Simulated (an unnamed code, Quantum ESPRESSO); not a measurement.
# AgI (F-43m): zone-centre phonons

Which modes does AgI (F-43m) have at the zone centre?

Main program and level: Quantum ESPRESSO 7.5; DFT PBE, scalar-relativistic, plane waves, PseudoDojo norm-conserving pseudopotentials.

The database entry behind the starting cell differs from later determinations by our own check (about 0.3 % short), so it need not match the best structure at ambient conditions.

## 1. The structure

It takes space group F-43m (No. 216, cubic). The conventional cell has a = 6.473 Å, b = 6.473 Å, c = 6.473 Å, α = 90.00°, β = 90.00°, γ = 90.00°. Nearest to Ag lie 4 I at 2.80 Å. I has 4 Ag at 2.80 Å nearest. Farther neighbours and most contacts between anions are not listed.

## 2. A probe with smearing

Before anything dear is run, a loose run with smearing shows whether this is a metal and how far the cell is from rest.

File probe.in:

```
&CONTROL
  calculation = 'scf'
  prefix      = 'x'
  outdir      = './tmp'
  pseudo_dir  = './pseudo'
  tprnfor     = .true.
  tstress     = .true.
  verbosity   = 'high'
/
&SYSTEM
  ibrav       = 0
  nat         = 2
  ntyp        = 2
  ecutwfc     = 82.0
  occupations = 'smearing'
  smearing    = 'gaussian'
  degauss     = 0.01
/
&ELECTRONS
  conv_thr         = 1.0d-07
  mixing_beta      = 0.7
  electron_maxstep = 100
/
ATOMIC_SPECIES
 Ag    107.8682  Ag.upf
 I     126.9045  I.upf
CELL_PARAMETERS angstrom
    -3.236500000    0.000000000    3.236500000
     0.000000000    3.236500000    3.236500000
    -3.236500000    3.236500000    0.000000000
ATOMIC_POSITIONS crystal
 Ag     0.000000000   0.000000000   0.000000000
 I      0.250000000   0.250000000   0.250000000
K_POINTS automatic
 6 6 6 0 0 0
```

Started as:

```console
OMP_NUM_THREADS=1 mpirun -n 4 pw.x -nk 4 -in probe.in > probe.out
```

What it wrote:

```text
[banners, grids, parts of the stress and lines that vanish by symmetry left out]
Program PWSCF v.7.5
     Message from routine setup:
     using ibrav=0 with symmetry is DISCOURAGED, use correct ibrav instead
[...]
kinetic-energy cutoff     =      82.0000  Ry
     charge density cutoff     =     328.0000  Ry
     scf convergence threshold =      1.0E-07
[...]
Exchange-correlation= PBE
                           (   1   4   3   4   0   0   0)
[...]
24 Sym. Ops. (no inversion) found
[...]
(     0          1          0      )
                  (     0          0          1      )
[...]
(  0.0000000  1.0000000  0.0000000 )
                  ( -0.0000000 -0.0000000  1.0000000 )
[...]
(     1          0         -1      )
                  (     0          0         -1      )
[...]
(  0.0000000  1.0000000  0.0000000 )
[...]
(    -1          0          1      )
                  (    -1          0          0      )
[...]
( -0.0000000 -0.0000000  1.0000000 )
                  (  0.0000000 -1.0000000 -0.0000000 )
[...]
number of k points=    16  Gaussian smearing, width (Ry)=  0.0100
[...]
End of self-consistent calculation
[...]
the Fermi energy is     6.3569 ev
!    total energy              =    -335.95241311 Ry
[...]
convergence has been achieved in   7 iterations
[...]
atom    1 type  1   force =    -0.00000000   -0.00000000    0.00000000
     atom    2 type  2   force =     0.00000000    0.00000000   -0.00000000
[...]
Total force =     0.000000     Total SCF correction =     0.000000
[...]
total   stress  (Ry/bohr**3)                   (kbar)     P=       20.13
[...]
XML data file, charge density, pseudopotentials, collected wavefunctions

   JOB DONE.
```

It took 6.7 s on 4 MPI ranks of Arm Neoverse V2, shared host; 26 s of CPU time.

Numbers from this step:

| Item | Value |
| --- | --- |
| volume per atom | 33.90 Å³ |
| pressure | 2.013 GPa |
| gap on the k-mesh | 1.333 eV |

A gap of 1.3 eV opens on this mesh, so the crystal is taken as an insulator; the start stands at 2.0 GPa.

## 3. Relaxing the cell and atoms

Frequencies change by per cents with a per cent of volume, so the structure is first brought to rest at this level of theory.

File relax.in:

```
&CONTROL
  calculation   = 'vc-relax'
  prefix        = 'x'
  outdir        = './tmp'
  pseudo_dir    = './pseudo'
  tprnfor       = .true.
  tstress       = .true.
  forc_conv_thr = 2.0d-05
  etot_conv_thr = 1.0d-07
  nstep         = 40
/
&SYSTEM
  ibrav       = 0
  nat         = 2
  ntyp        = 2
  ecutwfc     = 82.0
  occupations = 'fixed'
  nbnd        = 15
/
&ELECTRONS
  conv_thr         = 1.0d-11
  mixing_beta      = 0.7
  electron_maxstep = 100
/
&IONS
/
&CELL
  press_conv_thr = 0.1
/
ATOMIC_SPECIES
 Ag    107.8682  Ag.upf
 I     126.9045  I.upf
CELL_PARAMETERS angstrom
    -3.236500000    0.000000000    3.236500000
     0.000000000    3.236500000    3.236500000
    -3.236500000    3.236500000    0.000000000
ATOMIC_POSITIONS crystal
 Ag     0.000000000   0.000000000   0.000000000
 I      0.250000000   0.250000000   0.250000000
K_POINTS automatic
 6 6 6 0 0 0
```

Started as:

```console
OMP_NUM_THREADS=1 mpirun -n 4 pw.x -nk 4 -in relax.in > relax.out
```

What it wrote:

```text
[banners, grids, parts of the stress and lines that vanish by symmetry left out]
[banner, memory and clock lines left out]
Program PWSCF v.7.5

[...]
kinetic-energy cutoff     =      82.0000  Ry
     charge density cutoff     =     328.0000  Ry
     scf convergence threshold =      1.0E-11
[...]
energy convergence thresh.=      1.0E-07
     force convergence thresh. =      2.0E-05
     press convergence thresh. =      1.0E-01
     Exchange-correlation= PBE
                           (   1   4   3   4   0   0   0)
[...]
24 Sym. Ops. (no inversion) found
[...]
number of k points=    16
[...]
End of self-consistent calculation
[...]
highest occupied, lowest unoccupied level (ev):     5.7752    7.1088
!    total energy              =    -335.95241314 Ry
[...]
convergence has been achieved in  10 iterations
[...]
atom    1 type  1   force =     0.00000000    0.00000000    0.00000000
     atom    2 type  2   force =     0.00000000    0.00000000    0.00000000
     Total force =     0.000000     Total SCF correction =     0.000000
[...]
total   stress  (Ry/bohr**3)                   (kbar)     P=       20.61
[...]
number of bfgs steps    =   0
[...]
CELL_PARAMETERS (angstrom)
[...]
ATOMIC_POSITIONS (crystal)
Ag               0.0000000000        0.0000000000        0.0000000000
I                0.2500000000        0.2500000000        0.2500000000
[...]
New effective cutoffs (rho, wfc):  325.68   81.43
[...]
End of self-consistent calculation
[...]
highest occupied, lowest unoccupied level (ev):     5.6307    6.9646
!    total energy              =    -335.95302452 Ry
[...]
convergence has been achieved in   6 iterations
[...]
atom    1 type  1   force =    -0.00000000    0.00000000    0.00000000
     atom    2 type  2   force =     0.00000000   -0.00000000   -0.00000000
     Total force =     0.000000     Total SCF correction =     0.000000
[...]
total   stress  (Ry/bohr**3)                   (kbar)     P=       16.72
[...]
number of bfgs steps    =   1
[...]
WARNING: bfgs curvature condition failed, Theta= 0.979
[...]
CELL_PARAMETERS (angstrom)
[...]
ATOMIC_POSITIONS (crystal)
Ag               0.0000000000        0.0000000000        0.0000000000
I                0.2500000000        0.2500000000        0.2500000000
[...]
New effective cutoffs (rho, wfc):  323.19   80.80
[...]
End of self-consistent calculation
[...]
highest occupied, lowest unoccupied level (ev):     5.4743    6.8086
!    total energy              =    -335.95355771 Ry
[...]
convergence has been achieved in   7 iterations
[...]
atom    1 type  1   force =    -0.00000000   -0.00000000    0.00000000
     atom    2 type  2   force =     0.00000000   -0.00000000    0.00000000
     Total force =     0.000000     Total SCF correction =     0.000000
[...]
total   stress  (Ry/bohr**3)                   (kbar)     P=       12.67
[...]
number of bfgs steps    =   2
[...]
CELL_PARAMETERS (angstrom)
[...]
ATOMIC_POSITIONS (crystal)
[...]
New effective cutoffs (rho, wfc):  319.51   79.89
[...]
End of self-consistent calculation
[...]
highest occupied, lowest unoccupied level (ev):     5.2444    6.5797
[...]
Total force =     0.000000     Total SCF correction =     0.000000
[...]
total   stress  (Ry/bohr**3)                   (kbar)     P=        7.01
[...]
number of bfgs steps    =   3
[...]
CELL_PARAMETERS (angstrom)
[...]
ATOMIC_POSITIONS (crystal)
[...]
New effective cutoffs (rho, wfc):  314.93   78.74
[...]
End of self-consistent calculation
[...]
highest occupied, lowest unoccupied level (ev):     4.9601    6.2972
!    total energy              =    -335.95435726 Ry
[...]
convergence has been achieved in   9 iterations
[...]
atom    1 type  1   force =     0.00000000    0.00000000    0.00000000
     atom    2 type  2   force =    -0.00000000    0.00000000    0.00000000
     Total force =     0.000000     Total SCF correction =     0.000000
[...]
total   stress  (Ry/bohr**3)                   (kbar)     P=        0.47
[...]
number of bfgs steps    =   4
[...]
CELL_PARAMETERS (angstrom)
[...]
ATOMIC_POSITIONS (crystal)
[...]
New effective cutoffs (rho, wfc):  314.60   78.66
[...]
End of self-consistent calculation
[...]
highest occupied, lowest unoccupied level (ev):     4.9399    6.2771
!    total energy              =    -335.95435851 Ry
[...]
convergence has been achieved in   7 iterations
[...]
atom    1 type  1   force =     0.00000000    0.00000000    0.00000000
     atom    2 type  2   force =    -0.00000000   -0.00000000   -0.00000000
     Total force =     0.000000     Total SCF correction =     0.000000
[...]
total   stress  (Ry/bohr**3)                   (kbar)     P=        0.02
[...]
number of bfgs steps    =   5
[...]
small trust_radius: resetting bfgs history
[...]
CELL_PARAMETERS (angstrom)
[...]
ATOMIC_POSITIONS (crystal)
[...]
New effective cutoffs (rho, wfc):  314.60   78.66
[...]
End of self-consistent calculation
[...]
highest occupied, lowest unoccupied level (ev):     4.9398    6.2770
!    total energy              =    -335.95435851 Ry
[...]
convergence has been achieved in   2 iterations
[...]
atom    1 type  1   force =     0.00000000    0.00000000    0.00000000
     atom    2 type  2   force =    -0.00000000   -0.00000000   -0.00000000
     Total force =     0.000000     Total SCF correction =     0.000000
[...]
total   stress  (Ry/bohr**3)                   (kbar)     P=        0.02
[...]
bfgs converged in   7 scf cycles and   6 bfgs steps
[...]
End of BFGS Geometry Optimization
     Final enthalpy           =    -335.9543585086 Ry
     File ./tmp/x.bfgs deleted, as requested
[...]
CELL_PARAMETERS (angstrom)
[...]
ATOMIC_POSITIONS (crystal)
Ag               0.0000000000        0.0000000000       -0.0000000000
I                0.2500000000        0.2500000000        0.2500000000
[...]
Final scf calculation at the relaxed structure.
[...]
kinetic-energy cutoff     =      82.0000  Ry
     charge density cutoff     =     328.0000  Ry
     scf convergence threshold =      1.0E-13
[...]
press convergence thresh. =      1.0E-01
     Exchange-correlation= PBE
                           (   1   4   3   4   0   0   0)
[...]
24 Sym. Ops. (no inversion) found
[...]
number of k points=    16
[...]
c_bands:  1 eigenvalues not converged
[...]
End of self-consistent calculation
[...]
highest occupied, lowest unoccupied level (ev):     4.9398    6.2770
!    total energy              =    -335.95453978 Ry
[...]
convergence has been achieved in  12 iterations
[...]
atom    1 type  1   force =    -0.00000000   -0.00000000    0.00000000
     atom    2 type  2   force =     0.00000000    0.00000000   -0.00000000
     Total force =     0.000000     Total SCF correction =     0.000000
[...]
total   stress  (Ry/bohr**3)                   (kbar)     P=        0.87
[...]
XML data file, charge density, pseudopotentials, collected wavefunctions
```

Run time: 46 s. Hardware: 4 MPI ranks; 3.1 min of CPU time.

The steps of the relaxation:

| step | energy less that of the first step (eV) | largest force (eV/Å) | pressure (GPa) | volume (Å³) |
| --- | --- | --- | --- | --- |
| 1 | 0.0000 | 0.0000 | 2.06 | 67.80 |
| 2 | -0.0083 | 0.0000 | 1.67 | 68.52 |
| 3 | -0.0156 | 0.0000 | 1.27 | 69.31 |
| 4 | -0.0229 | 0.0000 | 0.70 | 70.51 |
| 5 | -0.0265 | 0.0000 | 0.05 | 72.06 |
| 6 | -0.0265 | 0.0000 | 0.00 | 72.17 |
| 7 | -0.0265 | 0.0000 | 0.00 | 72.17 |
| 8 | -0.0289 | 0.0000 | 0.09 | 72.17 |

| conventional cell, symmetrised | before | after | change |
| --- | --- | --- | --- |
| a (Å) | 6.473 | 6.609 | +2.1 % |
| b (Å) | 6.473 | 6.609 | +2.1 % |
| c (Å) | 6.473 | 6.609 | +2.1 % |
| volume (Å³/atom) | 33.90 | 36.08 | +6.4 % |

Final coordinates:

```
CELL_PARAMETERS angstrom
-3.30451 0.00000 3.30451
0.00000 3.30451 3.30451
-3.30451 3.30451 0.00000
ATOMIC_POSITIONS crystal
Ag 0.00000 0.00000 0.00000
I 0.25000 0.25000 0.25000
```

The last row of the table of steps is pw.x's closing run on a basis chosen anew for the final cell, so its energy can jump.

Read from the output:

```yaml
volume_per_atom: 36.08 Å³
pressure: 0.08700 GPa
gap_on_the_k_mesh: 1.337 eV
```

The volume changes by +6.4 % from the cell with which this run began.

## 4. Ground state

The response is built on this ground state, so it is converged far tighter than an energy would need. With a gap, occupations are fixed, which also allows the response to an electric field.

File scf.in:

```
&CONTROL
  calculation = 'scf'
  prefix      = 'x'
  outdir      = './tmp'
  pseudo_dir  = './pseudo'
  tprnfor     = .true.
  tstress     = .true.
/
&SYSTEM
  ibrav       = 0
  nat         = 2
  ntyp        = 2
  ecutwfc     = 82.0
  occupations = 'fixed'
  nbnd        = 15
/
&ELECTRONS
  conv_thr         = 1.0d-12
  mixing_beta      = 0.7
  electron_maxstep = 100
/
ATOMIC_SPECIES
 Ag    107.8682  Ag.upf
 I     126.9045  I.upf
CELL_PARAMETERS angstrom
    -3.304510593    0.000000000    3.304510593
     0.000000000    3.304510593    3.304510593
    -3.304510593    3.304510593    0.000000000
ATOMIC_POSITIONS crystal
 Ag     0.000000000   0.000000000   0.000000000
 I      0.250000000   0.250000000   0.250000000
K_POINTS automatic
 6 6 6 0 0 0
```

Started as:

```console
OMP_NUM_THREADS=1 mpirun -n 4 pw.x -nk 4 -in scf.in > scf.out
```

What it wrote:

```text
[banners, grids, parts of the stress and lines that vanish by symmetry left out]
[banner, memory and clock lines left out]
Program PWSCF v.7.5

[...]
kinetic-energy cutoff     =      82.0000  Ry
     charge density cutoff     =     328.0000  Ry
     scf convergence threshold =      1.0E-12
[...]
Exchange-correlation= PBE
                           (   1   4   3   4   0   0   0)
[...]
24 Sym. Ops. (no inversion) found
[...]
number of k points=    16
[...]
End of self-consistent calculation
[...]
highest occupied, lowest unoccupied level (ev):     4.9398    6.2770
!    total energy              =    -335.95453978 Ry
[...]
convergence has been achieved in  10 iterations
[...]
atom    1 type  1   force =     0.00000000   -0.00000000    0.00000000
     atom    2 type  2   force =    -0.00000000    0.00000000   -0.00000000
     Total force =     0.000000     Total SCF correction =     0.000000
[...]
total   stress  (Ry/bohr**3)                   (kbar)     P=        0.87
[...]
XML data file, charge density, pseudopotentials, collected wavefunctions
```

Elapsed: 10 s, on 4 MPI ranks.

The cell stands at 0.087 GPa, close enough for phonons.

[end of part 1 of 3]

[Host names and launcher messages were left out of these logs when they were recorded.]

[Logs are printed without paths, hosts, clocks, repeated set-up lines and the standing remarks that a program may print on its own settings, such as how far it seeks lower states.]

[Hosts, paths, dates, database ids (printed as entryN), source tags and the programs' standing remarks are cut or masked in the printed files.]
